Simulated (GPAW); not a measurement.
## CaF2 (Fluorite): one start, several treatments of the self-energy

Wanted: the gap of CaF2 (Fluorite) under several approximations, with cost.

Method: LDA and many-body steps on it, plane waves, in GPAW 26.7.0.

## 1. Set-up

Symmetry: Fm-3m, No. 225, cubic system. Conventional cell: a = 5.462 Å, b = 5.462 Å, c = 5.462 Å, α = 90.00°, β = 90.00°, γ = 90.00°. Nearest to Ca lie 8 F at 2.37 Å. F has 4 Ca at 2.37 Å nearest. Farther neighbours and most contacts between anions are not listed.

As a file:

```
Ca F
1.0
     0.00000    2.73100    2.73100
     2.73100    0.00000    2.73100
     2.73100    2.73100    0.00000
Ca F
1 2
Cartesian
  0.0000 0.0000 0.0000
  1.3655 1.3655 1.3655
  4.0965 4.0965 4.0965
```

The cell and positions come from the Crystallography Open Database and are kept as given unless a step says otherwise.

## 2. Empty states on the mesh, 6×6×6 mesh, 224 bands

This step: GPAW 26.7.0; DFT, LDA, plane waves, PAW.

The sums over transitions need many empty states on a uniform mesh; this step solves for them.

Input file run.py:

```python
import json
import numpy as np
from gpaw.mpi import world
from gpaw import GPAW

calc = GPAW('gs.gpw').fixed_density(kpts={'size': (6, 6, 6), 'gamma': True},
    parallel={'domain': 1, 'band': 1},
    txt='nscf.txt')
calc.diagonalize_full_hamiltonian(nbands=224)
calc.write('full.gpw', mode='all')
res = {}
kpts = calc.get_ibz_k_points()
res['kpts'] = kpts
res['eigenvalues'] = [calc.get_eigenvalues(kpt=k) for k in range(len(kpts))]
res['n_electrons'] = calc.get_number_of_electrons()

if world.rank == 0:
    with open('result.json', 'w') as f:
        json.dump(res, f, default=lambda x: x.tolist())
```

The run is started by

```sh
$ mpirun -n 8 gpaw python run.py
```

Numbers of over 12 decimals in the logs are rounded to 6 here.

The program printed:

```text
Diagonalizing LCAO Hamiltonian
Converting LCAO to pw mode
convergence criteria:
- Maximum integral of absolute [eigenst]ate change: 4e-08 eV^2 / valence electron
maximum number of iterations: 100

SCF iterations
|iter     |     time |      energy | eigst |  dens |
|iter:   1|  |             | +2.11 |       |
|iter:   2|  |             | +0.91 |       |
|iter:   3|  |             | +0.18 |       |
[...]
|iter:   7|  |             | -5.18 |       |
|iter:   8|  |             | -6.34 |       |
|iter:   9|  |             | -7.53c|       |
SCF steps: 9
  __  _  _
 | _ |_)|_||  |
 |__||  | ||/\| - 26.7.0

Input parameters:
  mode=PW(ecut=600.0),
  convergence={'density': 1e-06, 'bands': -3},
  gpts=array([24, 24, 24]),
  kpts=MonkhorstPack(size=(6, 6, 6), gamma=True),
  maxiter=100,
  nbands=19,
  occupations=Occupations(name='fermi-dirac', width=0.001, fixmagmom=False),
  parallel={'domain': 1, 'band': 1},
  xc=XC(name='LDA')
Matrix size: 1371x1371
# Writing to full.gpw (mode='all')
  [... matrices ...]

timing:  # [seconds]
  Total: 8.874  # ━━━━━━━━━━━━━━━━━━━━━━━━━━━━━━━━━━━━━━━━━━━━━━━━━━━━━━━━━━━
```

Elapsed: 22 s, on 8 MPI ranks of AMD EPYC 7R43, shared host; peak memory 2.4 GiB.

Numbers from this step:

* gap: 6.897 eV
* k of the valence top: 0.5, 0.5, 0
* k of the conduction bottom: 0, 0, 0
* least direct gap: 7.159 eV
* k points computed: 16
* lowest point of the top converged band, above the valence top: 166.8055 eV

On this mesh the gap is 6.897 eV.

## 3. G0W0, Godby-Needs plasmon pole

Now the one-shot GW correction: screening in the RPA, then the self-energy of the levels asked for.

This step: G0W0 with a vertex from the rALDA kernel on LDA, plane waves, PAW.

Input file run.py:

```python
import json
import numpy as np
from gpaw.mpi import world
from gpaw.response.g0w0 import G0W0

gw = G0W0('full.gpw',
    filename='gw',
    kpts=[0, 12],
    bands=(10, 14),
    ecut=175,
    nbands=214,
    integrate_gamma='WS',
    ppa=True,
    xc='rALDA',
    fxc_mode=None,
    fxc_modes=['GWP', 'GWS', 'GWG'],
    do_GW_too=True)
gw.calculate()
res = {mode: {k: v for k, v in r.items() if k != 'sigma_eskwn'}
       for mode, r in gw.all_results.items()}

if world.rank == 0:
    with open('result.json', 'w') as f:
        json.dump(res, f, default=lambda x: x.tolist())
```

The run is started by

```sh
$ mpirun -n 8 gpaw python run.py
```

The program printed:

```text
Using integrator: PointIntegrator
FrequencyGridDescriptor(from 0.000+0.000j to 0.000+27.211j eV, 2 points)
Nonperiodic BCs:  [False False False]
Using integrator: PointIntegrator
FrequencyGridDescriptor(from 0.000+0.000j to 0.000+27.211j eV, 2 points)
Nonperiodic BCs:  [False False False]
  ___  _ _ _
 |   || | | |
 | | || | | |
 |__ ||_____|
 |___|

BZ k-points: Symmetries present (total): 48

  [... matrices ...]
216 k-points: 6 x 6 x 6 Monkhorst-Pack grid + [1/12,1/12,1/12]
16 k-points in the irreducible part of the Brillouin zone
       k-points in crystal coordinates                weights
   0:     0.00000000    0.00000000    0.00000000          1/216
   1:     0.16666667    0.16666667    0.00000000          6/216
   2:     0.16666667    0.16666667    0.16666667          8/216
   3:     0.33333333    0.16666667    0.16666667         12/216
   4:     0.33333333    0.33333333   -0.33333333         12/216
   5:     0.33333333    0.33333333    0.00000000          6/216
   6:     0.33333333    0.33333333    0.16666667         24/216
   7:     0.33333333    0.33333333    0.33333333          8/216
   8:     0.50000000    0.33333333   -0.33333333         24/216
   9:     0.50000000    0.33333333   -0.16666667         12/216
          ...
  15:     0.50000000    0.50000000    0.50000000          4/216

Distributing spins, k-points and bands (1 x 2 x 4) over 8 processes
Number of blocks: 1

Quasi particle states:
k-points (IBZ indices): [0, 12]
Band range: (10, 14)
  [... matrices ...]
Computational parameters:
Plane wave cut-off: 175 eV
Number of bands: 214
Coulomb cutoff: None
Broadening: 0.1 eV

fxc modes: GW, GWG, GWP, GWS
Kernel: rALDA
Using Godby-Needs plasmon-pole approximation:
  Fitting energy: i*E0, E0 = 1.000 Hartree
Summing all q:

Calculating screened Coulomb potential
No Coulomb truncation
FrequencyGridDescriptor(from 0.000+0.000j to 0.000+27.211j eV, 2 points)
Removing empty qpoint cache files...

Calculating chi0 body with:
    Ground state adapter containing:
    Number of spins: 1
    Number of kpoints: 216
    Number of irreducible kpoints: 16
    Number of completely occupied states: 12
    Number of partially occupied states: 12
    Occupied states memory: 2.53125 M / cpu

    Linear response parametrization:
    q_c: [1.3877787807814457e-17, 1.3877787807814457e-17, 1.3877787807814457e-17]
    Number of frequency points: 2
    Planewave cutoff: 175.0
    Number of bands: 214
    Number of planewaves: 181
    Broadening (eta): 1e-06
    comm.size: 8
    kncomm.size: 8
    blockcomm.size: 1

    Memory estimate of potentially large arrays:
        chi0_wGG: 0.999786 M / cpu
Integrating chi0 body.

Symmetries of q_c:
    Direct symmetries (Uq -> q): 48
    Indirect symmetries (TUq -> q): 0
In total 48 allowed symmetries.

  [... matrices ...]
16 groups of equivalent kpoints. 92.592593% reduction.

Integral kind: response function
Integrating chi0 head and wings.

Symmetries of q_c:
    Direct symmetries (Uq -> q): 48
    Indirect symmetries (TUq -> q): 0
In total 48 allowed symmetries.

  [... matrices ...]
16 groups of equivalent kpoints. 92.592593% reduction.

Integral kind: response function wings
Calculating rALDA kernel at 175.0 eV cutoff
q point 0 complete
q point 1 complete
q point 2 complete
q point 3 complete
q point 4 complete
q point 5 complete
q point 6 complete
q point 7 complete
q point 8 complete
q point 9 complete
q point 10 complete
[... the further q-points ...]

Results:
f:      Occupation numbers
eps:     KS-eigenvalues [eV]
vxc:     KS vxc [eV]
exx:     Exact exchange [eV]
sigma:   Self-energies [eV]
dsigma:  Self-energy derivatives
Z:       Renormalization factors
qp:      QP-energies [eV]

k-point 0 (0): (0.000, 0.000, 0.000)                GWP
band       f     eps     vxc     exx   sigma  dsigma       Z      qp
                                                                  GWP
  10   1.000   0.282 -24.016 -31.394   5.190  -0.262   0.793  -1.452
  11   1.000   0.282 -24.016 -31.394   5.190  -0.262   0.793  -1.452
  12   0.000   7.441 -11.065  -6.091  -3.344  -0.137   0.880   8.875
  13   0.000   9.557 -16.195  -7.989  -4.174  -0.158   0.864  13.040
                                                                  GWS
  10   1.000   0.282 -24.016 -31.394   4.951  -0.229   0.813  -1.691
  11   1.000   0.282 -24.016 -31.394   4.951  -0.229   0.813  -1.691
[...]
GWG
[...]
GW
[...]
k-point 1 (12): (0.500, 0.500, 0.000)                GWP
band       f     eps     vxc     exx   sigma  dsigma       Z      qp
                                                                  GWP
[...]
GWS
[...]
GWG
[...]
GW
[...]
11   1.000   0.544 -24.455 -31.831   4.984  -0.246   0.802  -1.375
  12   0.000   8.420 -14.596  -8.038  -3.351  -0.148   0.871  11.213
  13   0.000   9.936 -17.548  -9.373  -3.965  -0.152   0.868  13.590
```

Elapsed: 17 min, on 8 MPI ranks; peak memory 7.4 GiB; 2.3 h of CPU time.

This step gave:

* gap with the vertex in the polarisability: 10.01 eV
* gap with the vertex in the self-energy: 10.90 eV
* gap with the vertex in both: 10.57 eV
* G0W0 gap on the points computed: 10.38 eV
* least direct G0W0 gap on the computed points: 10.69 eV
* Z at the valence top: 0.8025
* Z at the conduction bottom: 0.8864
* starting gap on the mesh: 6.897 eV
* k of the valence top: 0.5, 0.5, 0
* k of the conduction bottom: 0, 0, 0

The gap on the mesh goes from 6.90 eV to 10.38 eV, a correction of +3.48 eV.

## 4. G0W0 with rALDA vertex

Edit run.py of step 3 so:

```diff
@@ -9,4 +9,4 @@
     bands=(10, 14),
-    ecut=175,
-    nbands=214,
+    ecut=105,
+    nbands=99,
     integrate_gamma='WS',
@@ -14,5 +14,3 @@
     xc='rALDA',
-    fxc_mode=None,
-    fxc_modes=['GWP', 'GWS', 'GWG'],
-    do_GW_too=True)
+    fxc_mode='GWG')
 gw.calculate()
```

The run is started by

```sh
$ mpirun -n 8 gpaw python run.py
```

The program printed:

```text
Using integrator: PointIntegrator
FrequencyGridDescriptor(from 0.000+0.000j to 0.000+27.211j eV, 2 points)
Nonperiodic BCs:  [False False False]
Using integrator: PointIntegrator
FrequencyGridDescriptor(from 0.000+0.000j to 0.000+27.211j eV, 2 points)
Nonperiodic BCs:  [False False False]
  ___  _ _ _
 |   || | | |
 | | || | | |
 |__ ||_____|
 |___|

BZ k-points: Symmetries present (total): 48

  [... matrices ...]
216 k-points: 6 x 6 x 6 Monkhorst-Pack grid + [1/12,1/12,1/12]
16 k-points in the irreducible part of the Brillouin zone
       k-points in crystal coordinates                weights
   0:     0.00000000    0.00000000    0.00000000          1/216
   1:     0.16666667    0.16666667    0.00000000          6/216
   2:     0.16666667    0.16666667    0.16666667          8/216
[...]
9:     0.50000000    0.33333333   -0.16666667         12/216
          ...
  15:     0.50000000    0.50000000    0.50000000          4/216

Distributing spins, k-points and bands (1 x 2 x 4) over 8 processes
Number of blocks: 1

Quasi particle states:
k-points (IBZ indices): [0, 12]
Band range: (10, 14)
  [... matrices ...]
Computational parameters:
Plane wave cut-off: 105 eV
Number of bands: 99
Coulomb cutoff: None
Broadening: 0.1 eV

fxc modes: GWG
Kernel: rALDA
Using Godby-Needs plasmon-pole approximation:
  Fitting energy: i*E0, E0 = 1.000 Hartree
Summing all q:

Calculating screened Coulomb potential
No Coulomb truncation
FrequencyGridDescriptor(from 0.000+0.000j to 0.000+27.211j eV, 2 points)
Removing empty qpoint cache files...

Calculating chi0 body with:
    Ground state adapter containing:
    Number of spins: 1
    Number of kpoints: 216
    Number of irreducible kpoints: 16
    Number of completely occupied states: 12
[...]
Linear response parametrization:
    q_c: [1.3877787807814457e-17, 1.3877787807814457e-17, 1.3877787807814457e-17]
    Number of frequency points: 2
    Planewave cutoff: 105.0
    Number of bands: 99
    Number of planewaves: 113
    Broadening (eta): 1e-06
    comm.size: 8
    kncomm.size: 8
    blockcomm.size: 1

    Memory estimate of potentially large arrays:
        chi0_wGG: 0.389679 M / cpu
Integrating chi0 body.

Symmetries of q_c:
    Direct symmetries (Uq -> q): 48
    Indirect symmetries (TUq -> q): 0
In total 48 allowed symmetries.

  [... matrices ...]
16 groups of equivalent kpoints. 92.592593% reduction.

Integral kind: response function
Integrating chi0 head and wings.

Symmetries of q_c:
    Direct symmetries (Uq -> q): 48
    Indirect symmetries (TUq -> q): 0
In total 48 allowed symmetries.

  [... matrices ...]
16 groups of equivalent kpoints. 92.592593% reduction.

Integral kind: response function wings
Calculating rALDA kernel at 105.0 eV cutoff
q point 0 complete
q point 1 complete
q point 2 complete
[...]
q point 10 complete
q point 11 complete
[... the further q-points ...]

Results:
f:      Occupation numbers
eps:     KS-eigenvalues [eV]
vxc:     KS vxc [eV]
exx:     Exact exchange [eV]
sigma:   Self-energies [eV]
dsigma:  Self-energy derivatives
Z:       Renormalization factors
qp:      QP-energies [eV]

k-point 0 (0): (0.000, 0.000, 0.000)                GWG
band       f     eps     vxc     exx   sigma  dsigma       Z      qp
                                                                  GWG
  10   1.000   0.282 -24.016 -31.394   5.320  -0.237   0.809  -1.381
  11   1.000   0.282 -24.016 -31.394   5.320  -0.237   0.809  -1.381
  12   0.000   7.441 -11.065  -6.091  -2.794  -0.113   0.898   9.399
[...]
k-point 1 (12): (0.500, 0.500, 0.000)                GWG
band       f     eps     vxc     exx   sigma  dsigma       Z      qp
                                                                  GWG
[...]
12   0.000   8.420 -14.596  -8.038  -2.947  -0.137   0.880  11.596
  13   0.000   9.936 -17.548  -9.373  -3.648  -0.145   0.873  13.890
```

The job ended after 3.9 min (8 MPI ranks; peak memory 4.7 GiB).

This step gave:

```
quasiparticle gap on the points computed              : 10.48 eV
least direct quasiparticle gap on the computed points : 10.78 eV
Z at the valence top                                  : 0.8078
Z at the conduction bottom                            : 0.8983
starting gap on the mesh                              : 6.897 eV
k of the valence top                                  : 0.5, 0.5, 0
k of the conduction bottom                            : 0, 0, 0
```

Against G0W0 in GPAW (6×6×6 mesh, 214 bands, screening to 175 eV, Godby-Needs plasmon pole), the gap moves by +0.097 eV.

## 5. The runs together

Times are wall times on 8 MPI ranks of AMD EPYC 7R43, shared host, good to a factor of about two.

| run | mesh | bands | screening cutoff (eV) | DFT gap (eV) | gap on the mesh (eV) | direct (eV) | time |
| --- | --- | --- | --- | --- | --- | --- | --- |
| G0W0, Godby-Needs plasmon pole | 6×6×6 | 214 | 175 | 6.897 | 10.381 | 10.690 | 17 min |
| G0W0 with rALDA vertex | 6×6×6 | 99 | 105 | 6.897 | 10.478 | 10.781 | 3.9 min |

## 6. Summary of results

```
G0W0, Godby-Needs plasmon pole : 10.381 eV
G0W0 with rALDA vertex         : 10.478 eV
known limits                   : not at the basis limit
```

G0W0 with rALDA vertex: +0.097 eV against G0W0, Godby-Needs plasmon pole, at other bands or cutoff, so not like for like. With the rALDA kernel as a vertex the gap is 10.01 eV (in the polarisability), 10.90 eV (in the self-energy) and 10.57 eV (in both), against 10.38 eV without. Bands and cutoff are finite, so the gap is not at the basis limit. The miss can reach some tenths of an eV and take either sign; the mesh is an error of its own. These stock PAW sets were not made for GW. In the G0W0 runs levels were corrected at 2 k points alone, so a gap called «on the mesh» is the least over those, and an edge elsewhere would be missed.

[Paths, hosts, dates, memory and timing lines, banners, echoed tables and standing remarks are left out of the program output.]

[Logs are printed without paths, hosts, clocks, repeated set-up lines and the standing remarks that a program may print on its own settings, such as how far it seeks lower states.]

[Runs of the session that timed out or met a known fault of the program may be left out.]

[Hosts, paths, dates, database ids (printed as entryN), source tags and the programs' standing remarks are cut or masked in the printed files.]
